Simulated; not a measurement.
# Si2Mo (I4/mmm): optical mode 2 A2u against strain, fitted and tested on a withheld row

The database entry behind the starting cell is an old determination (1927), so it need not match the best structure at ambient conditions.

System: Si2Mo (I4/mmm), 2 Si and 1 Mo in the cell. From the study “Si2Mo (I4/mmm): modes against uniaxial strain along c”.

Method: DFT PBEsol, scalar-relativistic, plane waves, PAW; PAW set soft_1. Settings shared by all rows: cutoff 420 eV. These are harmonic frequencies at zero temperature: anharmonic shifts, linewidths and thermal expansion are left out. The PAW files were made for PBE; the program adapts parts of them to the functional of the run, but their partial waves stay those of PBE, an approximation that was not tested in this session. Only the zone centre was solved, so an instability at another wavevector cannot show here.

Optical modes are counted from below at rest and tracked from member to member by their patterns, and modes that stay within 0.3 cm⁻¹ of each other stand once; labels, where given, are those at rest; the edges not held and the atoms are relaxed in each cell; all runs use 20×20×20 k points and Methfessel-Paxton smearing of 0.2 eV.

Computed values, one withheld:

```
strain (%)  optical mode 2 A2u (cm⁻¹)
        -4                     369.81
        -3                     356.42
        -2                     343.40
        -1                     330.79
         0                     318.58
         1                     306.78
         2                          ?
         3                     284.41
         4                     273.79
```

Fit the rows given and predict the optical mode 2 A2u at strain = 2 %.

**Law.** A mode that keeps its pattern shifts smoothly with strain, linearly at first; a cubic holds the slope and its change. In symbols, ω = c0 + c1 x + c2 x² + c3 x³, x in %, with optical mode 2 A2u in cm⁻¹.

**Fit.** Least squares on 8 rows gives c0 = 318.588, c1 = -12.0028, c2 = 0.20132 and c3 = 3.6183e-5.

```
strain (%)  computed      fit  computed − fit
        -4    369.81  369.818          -0.008
        -3    356.42  356.407           0.013
        -2    343.40  343.399           0.001
        -1    330.79  330.792          -0.002
         0    318.58  318.588          -0.008
         1    306.78  306.787          -0.007
         3    284.41  284.392           0.018
         4    273.79  273.800          -0.010
```

At zero strain the mode shifts by -12 cm⁻¹, or -3.77 %, for each percent of strain.

**Prediction.** At strain = 2 % the law predicts 295.388 cm⁻¹. The computed value is 295.40 cm⁻¹, 0.012 above the prediction (under 0.1 % of it). The row lies between fitted rows, so this is an interpolation. The miss is about equal to the rms residual of the fit, 0.010.

Wall times in the study that this comes from, which may hold more runs than are used here (PBEsol, Si2Mo, 3 atoms, cutoff 420 eV), all on 4 threads of Arm Neoverse V1, shared host:

| run | k-mesh | runs | wall time |
| --- | --- | --- | --- |
| cell relaxation | 18×18×18 | 1 | 19 s |
| cell relaxation | 20×20×20 | 9 | 20 to 33 s each |
| DFPT phonons | 20×20×20 | 9 | 81 to 93 s each |

[Logs are printed without paths, hosts, clocks, repeated set-up lines and the standing remarks that a program may print on its own settings, such as how far it seeks lower states.]

[Hosts, paths, dates, database ids (printed as entryN), source tags and the programs' standing remarks are cut or masked in the printed files.]
